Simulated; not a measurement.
# Collinear magnetic orders of EuAgAs

Does EuAgAs prefer parallel or opposed moments?

Calculated with an electronic-structure code; PBEsol with U = 6 eV on Eu f; plane-wave spin-polarised DFT, collinear, default PAW files, self-consistent single point.

### Step 1. The structure

The structure is hexagonal, space group P6_3/mmc (No. 194). The conventional cell has a = 4.516 Å, b = 4.516 Å, c = 8.107 Å, α = 90.00°, β = 90.00°, γ = 120.00°. Nearest to Eu lie 6 As at 3.30 Å and 6 Ag at 3.30 Å. Nearest to Ag lie 3 As at 2.61 Å and 6 Eu at 3.30 Å. Nearest to As lie 3 Ag at 2.61 Å and 6 Eu at 3.30 Å. Farther neighbours are not listed.

### Step 2. Start 1: ferro ++

The density is converged from the given moments; the state reached depends on that start.

All moments start parallel, the simplest order.

File input.yaml:

```yaml
crystal:
  lattice:
    - [4.516, 0.0, 0.0]
    - [-2.258, 3.9109707235, 0.0]
    - [0.0, 0.0, 8.107]
  atoms:
    - { symbol: Eu, position: [0.0, 0.0, 0.0], spin: 7.0 }
    - { symbol: Eu, position: [0.0, 0.0, 0.5], spin: 7.0 }
    - { symbol: Ag, position: [0.3333333333, 0.6666666667, 0.75] }
    - { symbol: Ag, position: [0.6666666667, 0.3333333333, 0.25] }
    - { symbol: As, position: [0.3333333333, 0.6666666667, 0.25] }
    - { symbol: As, position: [0.6666666667, 0.3333333333, 0.75] }
magnetization:
  spin_polarized: true
kpoints:
  mp_grid: { grid: [12, 12, 6] }
hamiltonian:
  xc: pbesol
  hubbard:
    sites: [{ species: Eu, l: f, u_eff: 6.0 }]
    projectors: ortho-atomic
scf:
  occupations: { method: fermi_dirac, width: 0.15 }
  lower_state_search: "off"
checkpoint:
  write: ground.run
  compress: false
  write_wavefunctions: false
  write_every: 100000
```

Started as:

```sh
$ dft run input.yaml --threads 4 --pin off --max-ram 8192MiB --backend cpu --events-out ev --progress --plain --runs-dir out
```

Numbers of over 12 decimals in the logs are rounded to 6 here.

What it wrote:

```text
band count auto-derived: 71, from the close of a first SCF at 70 (N_el = 102.0; filled up to band 51; 70 by the electrons, moments and atoms)
Engine: dft, aarch64-unknown-linux-gnu
Pseudopotentials: kind: paw
Pseudopotential: Eu, paw, valence charge 17, recommended cutoff 420 eV (normal), Eu.paw
Pseudopotential: Ag, paw, valence charge 19, recommended cutoff 420 eV (normal), Ag.paw
Pseudopotential: As, paw, valence charge 15, recommended cutoff 420 eV (normal), As.paw
Functional definition: PBEsol
  exchange = pbesol_x
  correlation = pbesol_c
Crystal: 6 atoms, lattice volume = 143.185 Å³
Basis set: ecut = 420 eV, 2793 PW (Γ)
Bands: 70, of which v1, the nominal top of the filled ones, is band 51 counted from 1 (50 counted from 0)
Symmetry: 24 space group operations
Space group: P63/mmc (ITA 194), of the structure as read, at distance tolerance 5.2e-5 Å
Magnetic group: BNS 194.263 (UNI 1493), of the structure as read, at distance tolerance 5.2e-5 Å
k-points: 76 of 864
Non-local potential: Eu, projectors of the file, l = 0: 3, l = 1: 2, l = 2: 2, l = 3: 3
Non-local potential: Ag, projectors of the file, l = 0: 3, l = 1: 2, l = 2: 2, l = 3: 1
Non-local potential: As, projectors of the file, l = 0: 2, l = 1: 2, l = 2: 3, l = 3: 1
PAW form: soft (Blöchl's): semilocal exchange-correlation on the pseudo side does not see the compensation charge
PAW frozen core: Eu, regenerated for the run's functional, and the local potential with it (the file was generated under x = pbe(κ = 0.804, μ = 0.219515), c = pbe(β = 0.066725))
PAW frozen core: Ag, regenerated for the run's functional, and the local potential with it (the file was generated under x = pbe(κ = 0.804, μ = 0.219515), c = pbe(β = 0.066725))
PAW frozen core: As, regenerated for the run's functional, and the local potential with it (the file was generated under x = pbe(κ = 0.804, μ = 0.219515), c = pbe(β = 0.066725))
PAW one-centre angular grid: Eu, 590 points (default); XC on 64 Gauss nodes
PAW one-centre angular grid: Ag, 590 points (default); XC on 64 Gauss nodes
PAW one-centre angular grid: As, 590 points (default); XC on 64 Gauss nodes
Initial density: superposition of atomic densities (chi_scale 0.1, normalization cell)
Starting moments: Σ|m| = 14 μB on 2 of 6 sites
Initial wavefunctions: pseudopotential atomic-orbital guess
Functional: x = pbesol(κ = 0.804, μ = 0.123457), c = pbesol(β = 0.046)
SCF iter   1: F=—  HF=-42002.228735 eV  |F-HF|=—  |Δ(HF+E_count)|=         —  Δρ=2.48e-1 (↑2.48e-1 ↓1.85e-1)  dr2=1.66e1  dr2_m=5.99e1  M=14.286 μB ∫|m|=15.115 μB  β_m=1.00  ethr=3.10e-3  ⟨swp⟩=5.7  Hψ=34913  notcnv=0
preconditioner: auto → Kerker (q_TF=auto, 2.578 Å⁻¹)  [metal: Δε(μ)=0.020 eV  Ē_g=10.729 eV  σ=0.150 eV  W_gap=0.03  n_scr=36 (ndim 8)  ℏωp=24.4 eV  f_vac=0.000  D(μ)=1.55/eV (n_scr^D=2)]
spin=Collinear: Kerker preconditioning applied to the charge; magnetization (m = ρ↑ − ρ↓) channel mixes plain (no charge-response kernel on spin).
SCF iter   2: F=—  HF=-41985.424239 eV  |F-HF|=—  |Δ(HF+E_count)|=    1.68e1  Δρ=4.75e-2 (↑4.75e-2 ↓2.40e-2)  dr2=3.40e0  dr2_m=1.27e0  M=14.051 μB ∫|m|=14.629 μB  β_m=1.00  ethr=3.10e-3  ⟨swp⟩=3.5  Hψ=27905  notcnv=0  defer=59
SCF iter   3: F=—  HF=-41991.341847 eV  |F-HF|=—  |Δ(HF+E_count)|=    5.92e0  Δρ=1.43e-2 (↑1.43e-2 ↓7.93e-3)  dr2=7.26e-1  dr2_m=3.60e-2  M=14.024 μB ∫|m|=14.436 μB  β_m=1.00  ethr=3.10e-3  ⟨swp⟩=3.4  Hψ=25008  notcnv=0  defer=838
SCF iter   4: F=—  HF=-41996.793984 eV  |F-HF|=—  |Δ(HF+E_count)|=    5.45e0  Δρ=1.47e-2 (↑1.47e-2 ↓6.11e-3)  dr2=3.63e-1  dr2_m=6.16e-2  M=14.012 μB ∫|m|=14.340 μB  β_m=0.30  ethr=7.12e-4  ⟨swp⟩=3.8  Hψ=24888  notcnv=0  defer=847
SCF iter   5: F=—  HF=-42000.903446 eV  |F-HF|=—  |Δ(HF+E_count)|=    4.11e0  Δρ=5.35e-3 (↑3.17e-3 ↓5.35e-3)  dr2=4.24e-2  dr2_m=1.70e-2  M=14.020 μB ∫|m|=14.354 μB  β_m=1.00  ethr=3.56e-4  ⟨swp⟩=2.4  Hψ=18291  notcnv=0  defer=850
SCF iter   6: F=—  HF=-42002.412460 eV  |F-HF|=—  |Δ(HF+E_count)|=    1.51e0  Δρ=2.52e-3 (↑1.81e-3 ↓2.52e-3)  dr2=2.15e-2  dr2_m=9.53e-4  M=14.021 μB ∫|m|=14.343 μB  β_m=1.00  ethr=4.16e-5  ⟨swp⟩=2.3  Hψ=19895  notcnv=0  defer=850
SCF iter   7: F=—  HF=-42003.118524 eV  |F-HF|=—  |Δ(HF+E_count)|=   7.06e-1  Δρ=3.19e-3 (↑3.19e-3 ↓9.94e-4)  dr2=9.00e-3  dr2_m=4.66e-3  M=14.018 μB ∫|m|=14.326 μB  β_m=0.30  ethr=2.11e-5  ⟨swp⟩=2.5  Hψ=20636  notcnv=0  defer=850
SCF iter   8: F=—  HF=-42003.371250 eV  |F-HF|=—  |Δ(HF+E_count)|=   2.53e-1  Δρ=1.87e-3 (↑1.87e-3 ↓8.66e-4)  dr2=1.71e-3  dr2_m=2.29e-3  M=14.019 μB ∫|m|=14.327 μB  β_m=0.30  ethr=8.82e-6  ⟨swp⟩=2.1  Hψ=17286  notcnv=0  defer=838
Mixer restart at iter 8: flushing history
spin-set hold released at iteration 8 (site moments contracting): the magnetisation degrees of freedom join the quasi-Newton model from the next iteration; the mixer history was flushed
SCF iter   9: F=—  HF=-42003.494777 eV  |F-HF|=—  |Δ(HF+E_count)|=   1.24e-1  Δρ=1.08e-3 (↑1.08e-3 ↓9.46e-4)  dr2=3.28e-4  dr2_m=1.26e-3  M=14.019 μB ∫|m|=14.328 μB  β_m=0.65  ethr=1.68e-6  ⟨swp⟩=2.4  Hψ=17047  notcnv=0  defer=838
SCF iter  10: F=—  HF=-42003.621242 eV  |F-HF|=—  |Δ(HF+E_count)|=   1.26e-1  Δρ=1.80e-3 (↑1.80e-3 ↓3.50e-4)  dr2=2.31e-3  dr2_m=1.49e-3  M=14.019 μB ∫|m|=14.321 μB  β_m=0.52  ethr=3.22e-7  ⟨swp⟩=3.5  Hψ=25161  notcnv=0  defer=838
SCF iter  11: F=—  HF=-42003.619547 eV  |F-HF|=—  |Δ(HF+E_count)|=   1.70e-3  Δρ=4.08e-4 (↑4.08e-4 ↓3.36e-4)  dr2=3.70e-5  dr2_m=1.77e-4  M=14.020 μB ∫|m|=14.325 μB  β_m=0.76  ethr=3.22e-7  ⟨swp⟩=2.3  Hψ=17445  notcnv=0  defer=838
SCF iter  12: F=—  HF=-42003.619656 eV  |F-HF|=—  |Δ(HF+E_count)|=   1.09e-4  Δρ=1.28e-4 (↑1.28e-4 ↓7.90e-5)  dr2=1.39e-5  dr2_m=1.27e-5  M=14.020 μB ∫|m|=14.326 μB  β_m=0.88  ethr=3.63e-8  ⟨swp⟩=2.5  Hψ=17357  notcnv=0  defer=838
SCF iter  13: F=—  HF=-42003.619658 eV  |F-HF|=—  |Δ(HF+E_count)|=   2.30e-6  Δρ=1.46e-5 (↑1.40e-5 ↓1.46e-5)  dr2=2.95e-6  dr2_m=1.30e-8  M=14.020 μB ∫|m|=14.326 μB  β_m=0.94  ethr=1.36e-8  ⟨swp⟩=2.0  Hψ=12987  notcnv=0  defer=838
SCF iter  14: F=—  HF=-42003.619658 eV  |F-HF|=—  |Δ(HF+E_count)|=   5.13e-7  Δρ=3.38e-6 (↑3.38e-6 ↓3.35e-6)  dr2=1.33e-7  dr2_m=1.06e-9  M=14.020 μB ∫|m|=14.326 μB  β_m=0.79  ethr=2.89e-9  ⟨swp⟩=2.0  Hψ=16504  notcnv=0  defer=838
SCF iter  15: F=-42003.619658 eV  HF=-42003.619658 eV  |F-HF|=1.76e-8  |Δ(HF+E_count)|=   1.34e-7  Δρ=1.97e-6 (↑1.84e-6 ↓1.97e-6)  dr2=3.07e-8  dr2_m=9.92e-10  M=14.020 μB ∫|m|=14.326 μB  ethr=9.80e-11  ⟨swp⟩=9.7  Hψ=46274  notcnv=0
SCF 1, on 70 bands, converged in 15 iterations: F = -42003.619658 eV; the run's SCF on all bands comes behind
  greatest PAW one-centre occupation: 1.001 electrons in one spin orbital (limit 2), on the Ag atom at site 3 (counted from 0), in its partial waves of l = 0
The result of the SCF on 70 bands, without forces or a stress, told ahead of the SCF on all bands, whose result is the run's:
SCF converged after 15 iterations
Magnetization: 14.0197 μB (58.0098 up, 43.9902 down)
Absolute magnetization: 14.3242 μB (∫|ρ↑−ρ↓|, with the PAW one-centre terms)
Spin contamination: 0.0425 ħ² per cell (⟨S²⟩ above its minimum at these occupations)
Per-site moments (μB) at R_I (Å): [(6.934860, 1.362237), (6.934860, 1.362237), (-0.010575, 1.075517), (-0.010575, 1.075517), (-0.048508, 1.075517), (-0.048508, 1.075517)]
Free energy (F): -42003.619658 eV
Harris-Foulkes:  -42003.619658 eV  (|F-HF|=1.76e-8)
Internal energy: -42003.582241 eV  (E = F + TS)
E sigma→0 (E₀):  -42003.600949 eV
Entropy (-TS):   -0.037417 eV (-6.236 meV/atom)
Fermi energy:    12.632826 eV
--- Per-component energies (eV) ---
  E_band       = -1035.401858
  E_kinetic    = 1961.529326
  E_local      = -12589.125027  (includes V_loc(G=0)·N_el)
  E_nonlocal   = -202.373652
  E_hartree    = 5844.158193
  E_xc         = -875.037016
  E_vxc        = -1030.146418  (∫ρ·V_xc dr)
  E_hubbard    = 0.315779  (on-site DFT+U / exact-exchange correction)
  E_vhub       = -41.161704  (the Hubbard potential's part of the band-sum identity)
  E_paw        = -23840.058685  (= ΣΔE_a)
  E_vpaw       = -822.439508  (= ΣTr[D̂ρ^β])
  E_aug_tail   = 0.000599  (compensation charges beyond the density's cutoff)
  E_ewald      = -12306.743755
  E_core_change = 3.751998  (= ΣΔE_core)
  E_smearing   = -0.037417  (= −TS)
  E_closure    = 0.000000  (closes the sum)
  Σ components = -42003.619658   (vs F -42003.619658, Δ=0.00e0)
--- Band table (eV; the first three rows and the last of 152) ---
  k-point 0 ↑: bands = [... 47 lower, 10.7559, 10.7559, 10.7587, 10.7607, 10.7722, 10.7722, 11.7003, 11.7003, ... 15 higher]
  k-point 1 ↑: bands = [... 47 lower, 10.7404, 10.7404, 10.7534, 10.7534, 10.7587, 10.7605, 11.6787, 11.7832, ... 15 higher]
  k-point 2 ↑: bands = [... 47 lower, 10.7095, 10.7408, 10.7408, 10.7445, 10.7591, 10.7602, 11.1813, 12.0006, ... 15 higher]
  k-point 75 ↓: bands = [... 47 lower, 16.1593, 16.6301, 16.6301, 17.0834, 17.0834, 18.2283, 18.2283, 18.2698, ... 15 higher]
Bands: 71, of which v1, the nominal top of the filled ones, is band 51 counted from 1 (50 counted from 0)
Initial density: handed on by an earlier stage of this run
Starting moments: Σ|m| = 14 μB on 2 of 6 sites; this step starts from the density that it was given
iter 1 solved again at ethr=2.01e-8 eV; its pass at ethr=3.10e-3 eV (dr2=2.05e-5 eV) is discarded
SCF iter   1: F=—  HF=-42003.619657 eV  |F-HF|=—  |Δ(HF+E_count)|=         —  Δρ=1.97e-6 (↑1.83e-6 ↓1.97e-6)  dr2=3.03e-8  dr2_m=1.07e-9  M=14.020 μB ∫|m|=14.326 μB  β_m=0.30  ethr=2.01e-8  ⟨swp⟩=4.8  Hψ=84411  notcnv=0
preconditioner: auto → Kerker (q_TF=auto, 2.578 Å⁻¹)  [metal: Δε(μ)=0.018 eV  Ē_g=12.117 eV  σ=0.150 eV  W_gap=0.03  n_scr=36 (ndim 8)  ℏωp=24.4 eV  f_vac=0.000  D(μ)=0.40/eV (n_scr^D=0)]
spin=Collinear: Kerker preconditioning applied to the charge; magnetization (m = ρ↑ − ρ↓) channel mixes plain (no charge-response kernel on spin).
SCF iter   2: F=-42003.619658 eV  HF=-42003.619658 eV  |F-HF|=8.96e-9  |Δ(HF+E_count)|=   2.13e-7  Δρ=1.56e-6 (↑1.48e-6 ↓1.56e-6)  dr2=2.24e-8  dr2_m=5.23e-10  M=14.020 μB ∫|m|=14.326 μB  ethr=2.97e-11  ⟨swp⟩=6.9  Hψ=35418  notcnv=0
SCF 2 converged in 2 iterations: F = -42003.619658 eV  dr2 = 2.24e-8
SCF converged after 17 iterations (15 of them on 70 bands)
Magnetization: 14.0197 μB (58.0098 up, 43.9902 down)
Absolute magnetization: 14.3242 μB (∫|ρ↑−ρ↓|, with the PAW one-centre terms)
Spin contamination: 0.0425 ħ² per cell (⟨S²⟩ above its minimum at these occupations)
Per-site moments (μB) at R_I (Å): [(6.934859, 1.362237), (6.934859, 1.362237), (-0.010575, 1.075517), (-0.010575, 1.075517), (-0.048507, 1.075517), (-0.048507, 1.075517)]
Free energy (F): -42003.619658 eV
Harris-Foulkes:  -42003.619658 eV  (|F-HF|=8.96e-9)
Internal energy: -42003.582241 eV  (E = F + TS)
E sigma→0 (E₀):  -42003.600949 eV
Entropy (-TS):   -0.037417 eV (-6.236 meV/atom)
Fermi energy:    12.632825 eV
--- Per-component energies (eV) ---
  E_band       = -1035.403695
  E_kinetic    = 1961.529268
  E_local      = -12589.125205  (includes V_loc(G=0)·N_el)
  E_nonlocal   = -202.375183
  E_hartree    = 5844.158482
  E_xc         = -875.037068
  E_vxc        = -1030.146475  (∫ρ·V_xc dr)
  E_hubbard    = 0.315779  (on-site DFT+U / exact-exchange correction)
  E_vhub       = -41.161715  (the Hubbard potential's part of the band-sum identity)
  E_paw        = -23840.057155  (= ΣΔE_a)
  E_vpaw       = -822.439849  (= ΣTr[D̂ρ^β])
  E_aug_tail   = 0.000599  (compensation charges beyond the density's cutoff)
  E_ewald      = -12306.743755
  E_core_change = 3.751998  (= ΣΔE_core)
  E_smearing   = -0.037417  (= −TS)
  E_closure    = 0.000000  (closes the sum)
  Σ components = -42003.619658   (vs F -42003.619658, Δ=0.00e0)
--- Band table (eV; the first three rows and the last of 152) ---
  k-point 0 ↑: bands = [... 47 lower, 10.7559, 10.7559, 10.7587, 10.7607, 10.7722, 10.7722, 11.7003, 11.7003, ... 16 higher]
  k-point 1 ↑: bands = [... 47 lower, 10.7404, 10.7404, 10.7534, 10.7534, 10.7587, 10.7606, 11.6786, 11.7832, ... 16 higher]
  k-point 2 ↑: bands = [... 47 lower, 10.7095, 10.7408, 10.7408, 10.7445, 10.7591, 10.7602, 11.1813, 12.0006, ... 16 higher]
  k-point 75 ↓: bands = [... 47 lower, 16.1593, 16.6301, 16.6301, 17.0834, 17.0834, 18.2283, 18.2283, 18.2698, ... 16 higher]
Occupation matrices written to <dir>
```

Run time: 79 s. Hardware: 4 threads of Arm Neoverse V1, shared host; peak memory 1.5 GiB; 4.5 min of CPU time.

Reading the cycles: dr2 is the Hartree energy of the density residual (eV), the measure of convergence; HF is the Harris–Foulkes estimate of the energy, which meets the free energy F at convergence.

Site moment by atom:

```
atom  site moment (μB)
 Eu1              6.93
 Eu2              6.93
 Ag3             -0.01
 Ag4             -0.01
 As5             -0.05
 As6             -0.05
```

The run ends ferromagnetic, with moments up to 6.93 μB.

### Step 3. Order 2, typed as antiferro +−

Opposed moments come next; the k mesh has the same density, so that energies compare.

input.yaml: that of step 2 with these lines changed.

```diff
@@ -7,3 +7,3 @@
     - { symbol: Eu, position: [0.0, 0.0, 0.0], spin: 7.0 }
-    - { symbol: Eu, position: [0.0, 0.0, 0.5], spin: 7.0 }
+    - { symbol: Eu, position: [0.0, 0.0, 0.5], spin: -7.0 }
     - { symbol: Ag, position: [0.3333333333, 0.6666666667, 0.75] }
```

What it wrote:

```text
[...]
Crystal: 6 atoms, lattice volume = 143.185 Å³
Basis set: ecut = 420 eV, 2793 PW (Γ)
Bands: 70, of which v1, the nominal top of the filled ones, is band 51 counted from 1 (50 counted from 0)
Symmetry: 12 space group operations
[...]
k-points: 100 of 864
[...]
Starting moments: Σ|m| = 14 μB on 2 of 6 sites
Starting magnetic order: altermagnet, g-wave, bulk spin-momentum locking; spin-degenerate planes through Γ normal to [0 0 1], [1 -1 0], [1 2 0], [2 1 0] of the run's lattice
[...]
SCF iter   1: F=—  HF=-42002.361201 eV  |F-HF|=—  |Δ(HF+E_count)|=         —  Δρ=2.19e-1 (↑2.19e-1 ↓2.19e-1)  dr2=1.64e1  dr2_m=5.99e1  M=0.000 μB ∫|m|=15.051 μB  β_m=1.00  ethr=3.10e-3  ⟨swp⟩=5.8  Hψ=47577  notcnv=0
[...]
SCF iter  10: F=—  HF=-42003.561487 eV  |F-HF|=—  |Δ(HF+E_count)|=   6.75e-2  Δρ=3.25e-4 (↑3.25e-4 ↓3.25e-4)  dr2=3.51e-4  dr2_m=3.29e-5  M=0.000 μB ∫|m|=14.307 μB  β_m=0.30  ethr=2.01e-7  ⟨swp⟩=3.0  Hψ=26850  notcnv=0  defer=1028
[...]
spin-set hold released at iteration 10 (settled: charge residual and site-moment steps within their bounds): the magnetisation degrees of freedom join the quasi-Newton model from the next iteration; the mixer history was flushed
SCF iter  11: F=—  HF=-42003.589400 eV  |F-HF|=—  |Δ(HF+E_count)|=   2.79e-2  Δρ=3.16e-4 (↑3.16e-4 ↓3.16e-4)  dr2=1.25e-4  dr2_m=9.52e-5  M=0.000 μB ∫|m|=14.305 μB  β_m=0.62  ethr=2.01e-7  ⟨swp⟩=2.2  Hψ=21748  notcnv=0  defer=1028
[...]
SCF iter  16: F=-42003.617626 eV  HF=-42003.617626 eV  |F-HF|=4.95e-8  |Δ(HF+E_count)|=   7.10e-9  Δρ=2.68e-6 (↑2.68e-6 ↓2.67e-6)  dr2=7.41e-8  dr2_m=9.40e-10  M=-0.000 μB ∫|m|=14.303 μB  ethr=9.80e-11  ⟨swp⟩=14.2  Hψ=61186  notcnv=0
SCF 1, on 70 bands, converged in 16 iterations: F = -42003.617626 eV; the run's SCF on all bands comes behind
[...]
SCF converged after 16 iterations
Magnetization: -0.0000 μB (51.0000 up, 51.0000 down)
Absolute magnetization: 14.3069 μB (∫|ρ↑−ρ↓|, with the PAW one-centre terms)
[...]
Per-site moments (μB) at R_I (Å): [(6.942103, 1.362237), (-6.942103, 1.362237), (1.3854022882879808e-8, 1.075517), (1.3854023024406436e-8, 1.075517), (1.413570361309259e-8, 1.075517), (1.4135703400124148e-8, 1.075517)]
Free energy (F): -42003.617626 eV
[...]
Internal energy: -42003.581774 eV  (E = F + TS)
E sigma→0 (E₀):  -42003.599700 eV
Entropy (-TS):   -0.035852 eV (-5.975 meV/atom)
Fermi energy:    12.672095 eV
[...]
--- Band table (eV; the first three rows and the last of 200) ---
  k-point 0 ↑: bands = [... 47 lower, 11.7655, 11.9242, 12.4675, 12.9665, 12.9665, 13.4703, 13.7873, 14.3530, ... 15 higher]
  k-point 1 ↑: bands = [... 47 lower, 11.8255, 11.8255, 12.7707, 12.8523, 12.8523, 13.4458, 14.0295, 14.4334, ... 15 higher]
  k-point 2 ↑: bands = [... 47 lower, 11.9860, 11.9860, 12.6003, 12.6003, 13.0746, 13.3963, 14.6442, 14.6625, ... 15 higher]
  k-point 99 ↓: bands = [... 47 lower, 10.7371, 10.7778, 11.4520, 11.4520, 13.5726, 13.5726, 15.9286, 16.0519, ... 15 higher]
Bands: 71, of which v1, the nominal top of the filled ones, is band 51 counted from 1 (50 counted from 0)
[...]
SCF iter   2: F=-42003.617626 eV  HF=-42003.617626 eV  |F-HF|=2.54e-8  |Δ(HF+E_count)|=   7.12e-8  Δρ=1.82e-6 (↑1.82e-6 ↓1.81e-6)  dr2=4.60e-8  dr2_m=6.17e-10  M=-0.000 μB ∫|m|=14.303 μB  ethr=7.16e-11  ⟨swp⟩=10.3  Hψ=62021  notcnv=0
SCF 2 converged in 2 iterations: F = -42003.617626 eV  dr2 = 4.60e-8
SCF converged after 18 iterations (16 of them on 70 bands)
Magnetization: -0.0000 μB (51.0000 up, 51.0000 down)
Absolute magnetization: 14.3069 μB (∫|ρ↑−ρ↓|, with the PAW one-centre terms)
[...]
Per-site moments (μB) at R_I (Å): [(6.942103, 1.362237), (-6.942103, 1.362237), (2.02061785670844e-9, 1.075517), (2.020617847348087e-9, 1.075517), (-3.2803840466628675e-9, 1.075517), (-3.2803835301264838e-9, 1.075517)]
Free energy (F): -42003.617626 eV
[...]
Internal energy: -42003.581774 eV  (E = F + TS)
E sigma→0 (E₀):  -42003.599700 eV
Entropy (-TS):   -0.035852 eV (-5.975 meV/atom)
Fermi energy:    12.672104 eV
[...]
--- Band table (eV; the first three rows and the last of 200) ---
  k-point 0 ↑: bands = [... 47 lower, 11.7655, 11.9242, 12.4675, 12.9665, 12.9665, 13.4703, 13.7873, 14.3530, ... 16 higher]
  k-point 1 ↑: bands = [... 47 lower, 11.8255, 11.8255, 12.7707, 12.8524, 12.8524, 13.4458, 14.0295, 14.4334, ... 16 higher]
  k-point 2 ↑: bands = [... 47 lower, 11.9860, 11.9860, 12.6003, 12.6003, 13.0746, 13.3963, 14.6442, 14.6625, ... 16 higher]
  k-point 99 ↓: bands = [... 47 lower, 10.7372, 10.7778, 11.4520, 11.4520, 13.5726, 13.5726, 15.9286, 16.0519, ... 16 higher]
Occupation matrices written to <dir>
```

The job ended after 98 s (4 threads; peak memory 1.9 GiB).

Site moment by atom:

```
atom  site moment (μB)
 Eu1              6.94
 Eu2             -6.94
 Ag3              0.00
 Ag4              0.00
 As5              0.00
 As6              0.00
```

The run ends antiferromagnetic, with moments up to 6.94 μB, 0.339 meV an atom above the first run in free energy.

(Continued in part 2 of 2.)

[Logs and program files are shortened in this print: banners, set-up blocks, solver, clock and traceback lines can be left out without a mark of their own.]

[Logs are printed without paths, hosts, clocks, repeated set-up lines and the standing remarks that a program may print on its own settings, such as how far it seeks lower states.]

[Hosts, paths, dates, database ids (printed as entryN), source tags and the programs' standing remarks are cut or masked in the printed files.]

[Where a cell is said to come from a database of computed structures, the database is the Materials Project.]
